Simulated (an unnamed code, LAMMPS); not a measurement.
**How settings change the result for glassy CaAl2SiO6 (130 atoms)**

One fixed geometry of glassy CaAl2SiO6 (130 atoms) is solved on a ladder of settings. A setting counts as converged where the r.m.s. difference of forces stays under 1 % of the r.m.s. force.

Method: Kohn-Sham DFT, PBE, PAW (set soft_2), plane waves, in the unnamed code.

**What experiment says.** A Ca0.33Al0.67Si0.33O2 glass plate was measured by high-energy x-ray diffraction at 20 K and the Si-O distance was fitted in the PDF (“Polyhedral units and network connectivity in calcium aluminosilicate glasses from high-energy x-ray diffraction”, 2000, arxiv:cond-mat/0007490): nearest Si–O distance 1.6 Å; nearest Al–O distance 1.75 Å; number of O about Al 3.95; nearest Ca–O distance 2.34 Å; number of O about Ca 5.3.

## Step 1: Starting point

The cell holds 130 atoms: 26 Al, 13 Ca, 78 O and 13 Si. Its edges and angles: a = 11.756 Å, b = 11.756 Å, c = 11.756 Å, α = 90.0°, β = 90.0°, γ = 90.0°. 130 atoms (26 Al, 13 Ca, 78 O, 13 Si) placed at random at 2.9 g/cm³, melted at 4500 K for 20 ps at fixed volume with the Morse and Coulomb pair potential with partial charges (Pedone, Malavasi, Menziani, Cormack and Segre, J. Phys. Chem. B 110, 11780 (2006)). Quenched from 4500 K to 300 K at 10 K/ps and fixed volume, held 5 ps.

Before any run, some limits are plain. The quench rate of 10 K/ps is orders of magnitude faster than experiment, which tends to freeze in extra defects. The network of bonds at the start is that of the classical potential that made the cell, and needn't be the one that DFT or experiment would give. Sampling is at Γ alone, for a cell whose shortest periodic width is 12 Å.

## Step 2: The classical run that made the cell

A classical potential makes the cell.

This step: classical MD, Morse and Coulomb pair potential with partial charges (Pedone, Malavasi, Menziani, Cormack and Segre, J. Phys. Chem. B 110, 11780 (2006)) (LAMMPS 22 Jul 2025 - Update 4).

in.lmp

```
# melt-quench of Al26Ca13O78Si13
units metal
atom_style charge
boundary p p p
region box block 0 11.7561 0 11.7561 0 11.7561
create_box 4 box
mass 1 26.9815   # Al
mass 2 40.0780   # Ca
mass 3 15.9990   # O
mass 4 28.0850   # Si
create_atoms 1 random 26 200328 NULL overlap 1.5 maxtry 2000
create_atoms 2 random 13 200335 NULL overlap 1.5 maxtry 2000
create_atoms 3 random 78 200342 NULL overlap 1.5 maxtry 2000
create_atoms 4 random 13 200349 NULL overlap 1.5 maxtry 2000
pair_style hybrid/overlay pedone 5.5 coul/long 8.0
pair_coeff * * coul/long
pair_coeff 1 3 pedone 0.361581 1.900442 2.164818 0.9   # Al-O
pair_coeff 2 3 pedone 0.030211 2.241334 2.923245 5   # Ca-O
pair_coeff 3 3 pedone 0.042395 1.379316 3.618701 22   # O-O
pair_coeff 3 4 pedone 0.340554 2.006700 2.100000 1   # Si-O
set type 1 charge 1.8
set type 2 charge 1.2
set type 3 charge -1.2
set type 4 charge 2.4
kspace_style pppm 1.0e-4
neigh_modify delay 0 every 1 check yes
thermo_style custom step time temp pe press density
thermo_modify norm yes
timestep 0.002
thermo 100
min_style cg
minimize 1e-4 1e-4 200 2000
reset_timestep 0
velocity all create 4500 200329 mom yes dist gaussian
# [... 11 lines left out ...]
fix md all nvt temp 4500 300 0.2
run 210000 post no
unfix md
thermo 1250
fix md all nvt temp 300 300 0.2
run 2500 post no
unfix md
write_dump all custom glass.dump id type xs ys zs modify sort id
```

Command:

```bash
> lmp -in in.lmp -log none -nocite
```

Numbers of over 12 decimals in the logs are rounded to 6 here.

Log:

```text
LAMMPS (22 Jul 2025 - Update 4)
Created orthogonal box = (0 0 0) to (11.7561 11.7561 11.7561)
Created 26 atoms
Created 13 atoms
Created 78 atoms
Created 13 atoms
PPPM initialization ...
  G vector (1/distance) = 0.37533985
  grid = 12 12 12
  estimated relative force accuracy = 7.6430251e-05
   Step          Time           Temp          PotEng         Press         Density
         0   0              0             -2.3344976      745657.71      2.897998
        93   0.186          0             -13.44373      -16864.149      2.897998
Minimization stats:
  Stopping criterion = energy tolerance
  Energy initial, next-to-last, final =
      -2.3344976183082   -13.442628422469  -13.4437299282894
  Force two-norm initial, final = 317.06077 2.620834
  Iterations, force evaluations = 93 119
   Step          Time           Temp          PotEng         Press         Density
         0   0              4500          -13.44373       32464.151      2.897998
       500   1              2099.9726     -13.179406      9939.2275      2.897998
      1000   2              2104.1816     -13.197938      44145.98       2.897998
   Step          Time           Temp          PotEng         Press         Density
      1000   2              2104.1816     -13.197938      44145.98       2.897998
      1666   3.332          4784.0799     -12.696982      120796.99      2.897998
      3332   6.664          4332.9101     -12.799967      56932.895      2.897998
      4998   9.996          4509.4277     -12.817295      86714.611      2.897998
      6664   13.328         4192.6422     -12.796434      115757.46      2.897998
      8330   16.66          3964.2083     -12.839176      87405.104      2.897998
      9996   19.992         4769.2564     -12.777971      119636.92      2.897998
[... 1 line left out ...]
   Step          Time           Temp          PotEng         Press         Density
[... 12 lines left out ...]
   Step          Time           Temp          PotEng         Press         Density
    221000   442            302.50901     -13.5209       -27479.331      2.897998
    221250   442.5          288.83731     -13.528526     -40223.664      2.897998
    222500   445            300.95692     -13.52701      -37522.395      2.897998
    223500   447            303.70115     -13.520483     -30163.55       2.897998
```

## Step 3: Plane-wave single point

The first run fixes the reference, at a cutoff of 420 eV.

input.yaml

```yaml
crystal:
  lattice:
    - [11.7561, 0.0, 0.0]
    - [0.0, 11.7561, 0.0]
    - [0.0, 0.0, 11.7561]
  atoms:
    - { symbol: Al, position: [0.23093, 0.36923, 0.4575] }
    - { symbol: Al, position: [0.30399, 0.26528, 0.02212] }
    - { symbol: Al, position: [0.30872, 0.9834, 0.04934] }
    - { symbol: Al, position: [0.10475, 0.60583, 0.49508] }
    - { symbol: Al, position: [0.22768, 0.08362, 0.43381] }
    - { symbol: Al, position: [0.27843, 0.18349, 0.2481] }
    - { symbol: Al, position: [0.55475, 0.28589, 0.94307] }
    - { symbol: Al, position: [0.08782, 0.02825, 0.66899] }
    - { symbol: Al, position: [0.86694, 0.13193, 0.67791] }
    - { symbol: Al, position: [0.73262, 0.61437, 0.15614] }
    - { symbol: Al, position: [0.1283, 0.79244, 0.69987] }
    - { symbol: Al, position: [0.69072, 0.40768, 0.32577] }
    - { symbol: Al, position: [0.97482, 0.45846, 0.13877] }
    - { symbol: Al, position: [0.96399, 0.40483, 0.40423] }
    - { symbol: Al, position: [0.08993, 0.9282, 0.9123] }
    - { symbol: Al, position: [0.49919, 0.37943, 0.52224] }
    - { symbol: Al, position: [0.46993, 0.14971, 0.4312] }
    - { symbol: Al, position: [0.46573, 0.70895, 0.58644] }
    - { symbol: Al, position: [0.5169, 0.48401, 0.76822] }
    - { symbol: Al, position: [0.34836, 0.95369, 0.58116] }
    - { symbol: Al, position: [0.51915, 0.22917, 0.18556] }
    - { symbol: Al, position: [0.84019, 0.05053, 0.91926] }
    - { symbol: Al, position: [0.73343, 0.08596, 0.1507] }
    - { symbol: Al, position: [0.07993, 0.29675, 0.64949] }
    - { symbol: Al, position: [0.30652, 0.51968, 0.65077] }
    - { symbol: Al, position: [0.10284, 0.0083, 0.18326] }
    - { symbol: Ca, position: [0.93698, 0.58061, 0.76081] }
    - { symbol: Ca, position: [0.58874, 0.06424, 0.67219] }
    - { symbol: Ca, position: [0.99172, 0.96423, 0.41806] }
    - { symbol: Ca, position: [0.02786, 0.68497, 0.2477] }
    - { symbol: Ca, position: [0.57306, 0.99807, 0.96354] }
    - { symbol: Ca, position: [0.82767, 0.85474, 0.6397] }
    [... 92 atom lines left out ...]
    - { symbol: Si, position: [0.63791, 0.9454, 0.3538] }
    - { symbol: Si, position: [0.76221, 0.38187, 0.6995] }
    - { symbol: Si, position: [0.21984, 0.44427, 0.20798] }
    - { symbol: Si, position: [0.96119, 0.20399, 0.23365] }
    - { symbol: Si, position: [0.45927, 0.81602, 0.19394] }
    - { symbol: Si, position: [0.29332, 0.75456, 0.39328] }
kpoints:
  mp_grid: { grid: [1, 1, 1] }
hamiltonian:
  xc: pbe
scf:
  occupations: { method: fermi_dirac, width: 0.05 }
output:
  forces: true
  stress: true
  populations: true
  dos:
    method: { smearing: { sigma: 0.15 } }
    de: 0.1
    projected: { site_lists: { Al: [Al], Ca: [Ca], O: [O], Si: [Si] } }
  eigenvalues: true
  write_density: true
  write_potential: true
  volumetric_format: npy
```

Command:

```bash
> dft run input.yaml --threads 8 --pin off --max-ram 15872MiB --backend cpu --events-out ev --progress --plain --runs-dir out
```

Log:

```text
Engine: dft, aarch64-unknown-linux-gnu
Pseudopotentials: kind: paw
Pseudopotential: Al, paw, valence charge 3, recommended cutoff 420 eV (normal), Al.paw
Pseudopotential: Ca, paw, valence charge 10, recommended cutoff 420 eV (normal), Ca.paw
Pseudopotential: O, paw, valence charge 6, recommended cutoff 420 eV (normal), O.paw
Pseudopotential: Si, paw, valence charge 4, recommended cutoff 420 eV (normal), Si.paw
[... 5 lines on functional and potentials left out ...]
Crystal: 130 atoms, lattice volume = 1624.762 Å³
Basis set: ecut = 420 eV, 31559 PW (Γ), exchange–correlation on 160×160×160 points (8 copies of the dense FFT grid, shifted against one another)
Bands: 494, of which v1, the nominal top of the filled ones, is band 364 counted from 1 (363 counted from 0)
Symmetry: 1 space group operations
Space group: P1 (ITA 1), of the structure as read, at distance tolerance 1.2e-4 Å
k-points: 1
[... 9 lines on functional and potentials left out ...]
Initial density: superposition of atomic densities (neutral atoms: chi_scale 0, normalization atom), corrected by the library's trained network
Initial wavefunctions: pseudopotential atomic-orbital guess
Functional: x = pbe(κ = 0.804, μ = 0.219515), c = pbe(β = 0.066725)
SCF iter   1: F=—  HF=-90289.048269 eV  |F-HF|=—  |Δ(HF+E_count)|=         —  Δρ=2.17e-3  dr2=1.24e-1  ethr=1.77e-3  ⟨swp⟩=7.0  Hψ=2379  notcnv=0  defer=99
preconditioner: auto → Resta (q_TF=auto, 2.387 Å⁻¹)  ε∞=3.5  [insulator: Δε(μ)=3.462 eV  Ē_g=15.361 eV  σ=0.050 eV  W_gap=1.00  n_scr=364 (ndim 8)  ℏωp=24.4 eV  f_vac=0.055  D(μ)=0.00/eV (n_scr^D=0)  ε∞_Penn≈3.5]
SCF iter   2: F=—  HF=-90289.041169 eV  |F-HF|=—  |Δ(HF+E_count)|=   7.10e-3  Δρ=1.20e-3  dr2=3.08e-2  ethr=1.71e-5  ⟨swp⟩=2.0  Hψ=908  notcnv=0  defer=109
SCF iter   3: F=—  HF=-90289.042559 eV  |F-HF|=—  |Δ(HF+E_count)|=   1.39e-3  Δρ=5.53e-4  dr2=8.80e-3  ethr=4.23e-6  ⟨swp⟩=2.0  Hψ=621  notcnv=0  defer=109
SCF iter   4: F=—  HF=-90289.042048 eV  |F-HF|=—  |Δ(HF+E_count)|=   5.11e-4  Δρ=1.92e-4  dr2=7.27e-4  ethr=1.21e-6  ⟨swp⟩=2.0  Hψ=615  notcnv=0  defer=109
SCF iter   5: F=—  HF=-90289.042089 eV  |F-HF|=—  |Δ(HF+E_count)|=   4.10e-5  Δρ=1.10e-4  dr2=1.90e-4  ethr=9.98e-8  ⟨swp⟩=2.0  Hψ=637  notcnv=0  defer=109
SCF iter   6: F=—  HF=-90289.042117 eV  |F-HF|=—  |Δ(HF+E_count)|=   2.78e-5  Δρ=4.77e-5  dr2=3.42e-5  ethr=2.61e-8  ⟨swp⟩=2.0  Hψ=663  notcnv=0  defer=109
SCF iter   7: F=—  HF=-90289.041692 eV  |F-HF|=—  |Δ(HF+E_count)|=   4.24e-4  Δρ=1.55e-5  dr2=3.88e-6  ethr=4.70e-9  ⟨swp⟩=2.0  Hψ=858  notcnv=0  defer=121
SCF iter   8: F=—  HF=-90289.041695 eV  |F-HF|=—  |Δ(HF+E_count)|=   2.41e-6  Δρ=9.98e-6  dr2=1.46e-6  ethr=5.34e-10  ⟨swp⟩=2.0  Hψ=674  notcnv=0  defer=121
SCF iter   9: F=-90289.041695 eV  HF=-90289.041695 eV  |F-HF|=4.04e-8  |Δ(HF+E_count)|=   2.48e-7  Δρ=2.38e-6  dr2=9.30e-8  ethr=1.37e-11  ⟨swp⟩=19.0  Hψ=4479  notcnv=0
SCF 1 converged in 9 iterations: F = -90289.041695 eV  dr2 = 9.30e-8
  greatest PAW one-centre occupation: 0.995 electrons in one spin orbital (limit 2), on the Ca atom at site 37 (counted from 0), in its partial waves of l = 0
SCF converged after 9 iterations
Free energy (F): -90289.041695 eV
Harris-Foulkes:  -90289.041695 eV  (|F-HF|=4.04e-8)
Internal energy: -90289.041695 eV  (E = F + TS)
E sigma→0 (E₀):  -90289.041695 eV
Fermi energy:    6.930247 eV
--- Per-component energies (eV) ---
  E_band       = -3090.054770
  E_kinetic    = 18787.596717
  E_local      = -43628.411434  (includes V_loc(G=0)·N_el)
  E_nonlocal   = 5153.305152
  E_hartree    = 15739.839412
  E_xc         = -9389.246643
  E_vxc        = -11058.890153  (∫ρ·V_xc dr)
  E_paw        = -42370.610271  (= ΣΔE_a)
  E_vpaw       = -3823.524015  (= ΣTr[D̂ρ^β])
  E_aug_tail   = 0.197314  (compensation charges beyond the density's cutoff)
  E_ewald      = -34581.711943
  E_smearing   = -0.000000  (= −TS)
  E_closure    = -0.000000  (closes the sum)
  Σ components = -90289.041695   (vs F -90289.041695, Δ=0.00e0)
--- Forces (eV/Å), atoms counted from 1 ---
  atom   1  Al     1.18916786    -0.41897062     0.98053366
  atom   2  Al     1.26357653    -0.29611423    -0.11141482
  atom   3  Al    -1.97773905     1.24152838    -0.78958161
  atom   4  Al    -1.08906036    -0.78867677     0.22485204
  atom   5  Al    -0.95630135     1.24668704    -0.93952736
  atom   6  Al    -0.47152902     0.21128536    -0.49139763
  atom   7  Al     0.49289705     1.49689383     0.04290182
  atom   8  Al     0.47100639    -0.40258739     2.68934239
  atom   9  Al    -0.34996086     0.28342651    -1.18108321
  atom  10  Al     1.61353292    -0.27194732     1.25821253
  atom  11  Al    -0.92472204     0.98685372    -0.95123456
  atom  12  Al     0.65277737    -3.06017723     1.07664065
  atom  13  Al    -1.20249878    -2.26036428    -0.03092876
  atom  14  Al    -2.18041431    -0.98749838    -2.48238806
[...]
atom 129  Si    -1.36205157    -0.82469915     1.94450475
  atom 130  Si     2.50413238    -1.59397862     0.73036444
  max |Σ_I F_I| component: 1.67e-4 eV/Å
--- Stress (GPa, compression-positive) ---
        6.261668       0.310256      -1.175390
        0.310262       4.251947      -1.144358
       -1.175397      -1.144362       5.400617
  P = ⅓ Tr σ = 5.3047 GPa (53.047 kbar)
--- Band table (eV) ---
  k-point 0: bands = ["-35.4042", "-34.8727", "-34.7346", "-34.6220", [... 478 levels ...], "14.2332", "14.2733", "14.2952", "14.3545", "14.3789", "14.3974", "14.4197", "14.4566", "14.4961", "14.5357", "14.5572", "14.5812"]
--- Löwdin populations: 130 sites ---
  site symbol       q [e]
     0     Al      1.7132
     1     Al      1.7459
     2     Al      1.6683
[...]
129     Si      2.2940
  spilling = 0.011825 (of n_electrons = 728.000000)
```

Run time: 21 s. Hardware: 8 threads of Arm Neoverse V2, shared host; peak memory 2.4 GiB.

The run gave:

- free energy: -90289.0417 eV
- free energy per atom: -694.5311 eV/atom
- SCF cycles: 9
- pressure: 5.305 GPa
- r.m.s. force component: 1.27 eV/Å
- longest force: 4.208 eV/Å
- Fermi energy: 6.93 eV
- gap (highest filled to lowest empty level): 3.404 eV
- spilling of the projection: 0.01183

The r.m.s. force component of 1.3 eV/Å and the pressure of 5.3 GPa set the scale for the differences below.

## Step 4: Support functions high

The cell is solved in localised support functions. Besides, the program derives a nominal cutoff of 631 eV for this run, against the reference's 420.

This step: Kohn-Sham DFT, PBE, PAW (set soft_2), localised support functions (high) (unnamed code).

input.yaml, the sections that differ from step 3:

```yaml
scf:
  occupations: { method: fermi_dirac, width: 0.05 }
  eigensolver: { kind: { support_functions: { accuracy: high } } }
  max_iter: 150
output:
  forces: true
  stress: true
  populations: true
  dos:
    method: { smearing: { sigma: 0.08 } }
    de: 0.1
    projected: { site_lists: { Al: [Al], Ca: [Ca], O: [O], Si: [Si] } }
  eigenvalues: true
# crystal, kpoints, hamiltonian: as in step 3
```

Log:

```text
Warning: scf.eigensolver.kind.support_functions: disabling space-group detection — the functions' gradient is summed over unrotated k-points, so no spatial operation reduces the k-mesh or symmetrises the density; time reversal is kept, so that k and −k are solved as one point where they differ and the mesh holds both, and exact exchange and, on two spinor components, a DFT+U term hold to it where the run has them: [...]
Warning: basis.ecutwfc = 631 eV, auto-derived: no grid that the accuracy of the support functions lays serves the files at the lower one that their records recommend; a deck with other species or settings can derive another value
settings of this run that can trade accuracy for cost: scf.eigensolver.kind.support_functions [...]
[...]
Crystal: 130 atoms, lattice volume = 1624.762 Å³
Basis set: ecut = 631 eV, 58269 PW (Γ), exchange–correlation on 240×240×240 points (8 copies of the dense FFT grid, shifted against one another)
Bands: 437, of which v1, the nominal top of the filled ones, is band 364 counted from 1 (363 counted from 0)
Symmetry: 1 space group operations
k-points: 1
[...]
SCF iter   1: F=—  HF=-90271.927446 eV  |F-HF|=—  |Δ(HF+E_count)|=         —  Δρ=1.08e-1  dr2=2.18e2  ethr=1.00e-1
[...]
SCF iter  20: F=—  HF=-90289.670213 eV  |F-HF|=—  |Δ(HF+E_count)|=   4.76e-4  Δρ=1.49e-6  dr2=3.42e-8  ethr=6.50e-12  κ⁻¹=2.6e-4(r=7)
SCF iter  21: F=-90289.670367 eV  HF=-90289.670367 eV  |F-HF|=2.21e-9  |Δ(HF+E_count)|=   1.54e-4  Δρ=4.47e-7  dr2=5.78e-9  ethr=4.70e-12
SCF 1 converged in 21 iterations: F = -90289.674500 eV  dr2 = 5.78e-9
[...]
output.dos: on the support functions the solved levels are converged up to 4.454 eV from the Fermi level, so that the curves end at 3.964 eV, below the run's highest bands: a larger scf.n_extra_bands or scf.max_iter (beside forces or a stress its default or more) can extend them
SCF converged after 21 iterations
Stability not checked: this state was not tested for a lower state beside it, because the mixer in use, unlike msr1, does not test its closes by its own steps (another_mixer; see scf.mixing.algorithm and scf.lower_state_search)
Free energy (F): -90289.674500 eV
[...]
Internal energy: -90289.674500 eV  (E = F + TS)
E sigma→0 (E₀):  -90289.674500 eV
Fermi energy:    6.930318 eV
[...]
Σ components = -90289.674500   (vs F -90289.674500, Δ=0.00e0)
--- Forces (eV/Å), atoms counted from 1 ---
  atom   1  Al     1.18950554    -0.41884209     0.98106203
  atom   2  Al     1.26363651    -0.29640239    -0.11087382
  atom   3  Al    -1.97892392     1.24168398    -0.79050659
  atom   4  Al    -1.08907447    -0.78895729     0.22495238
[...]
atom 130  Si     2.50428656    -1.59439977     0.73041383
  max |Σ_I F_I| component: 3.12e-4 eV/Å
--- Stress (GPa, compression-positive) ---
        6.266059       0.310602      -1.175097
        0.310608       4.255222      -1.144626
       -1.175104      -1.144629       5.403854
  P = ⅓ Tr σ = 5.3084 GPa (53.084 kbar)
--- Band table (eV) ---
[...]
--- Löwdin populations: 130 sites ---
  site symbol       q [e]
     0     Al      1.7139
     1     Al      1.7467
     2     Al      1.6689
[...]
129     Si      2.2946
  spilling = 0.011868 (of n_electrons = 728.000000)
[...]
```

The job ended after 11 min (8 threads; peak memory 14 GiB).

The program notes that the band table was not solved further than the SCF left it, no search for missed states was made and it switched symmetry off.

Keys that differ from the reference: support_functions.accuracy = "high" and scf.max_iter = 150.

Forces differ from the reference by 0.66 meV/Å r.m.s., 0.052 % of their size, well within a tolerance of 1 %; the energy by -4.9 meV/atom. It took 11 min and 21 cycles; the reference's time can't be set against it, since the two runs asked for unlike analyses.

(Continued in part 2 of 3.)

[Logs are printed without paths, hosts, clocks, repeated set-up lines and the standing remarks that a program may print on its own settings, such as how far it seeks lower states.]

[Hosts, paths, dates, database ids (printed as entryN), source tags and the programs' standing remarks are cut or masked in the printed files.]
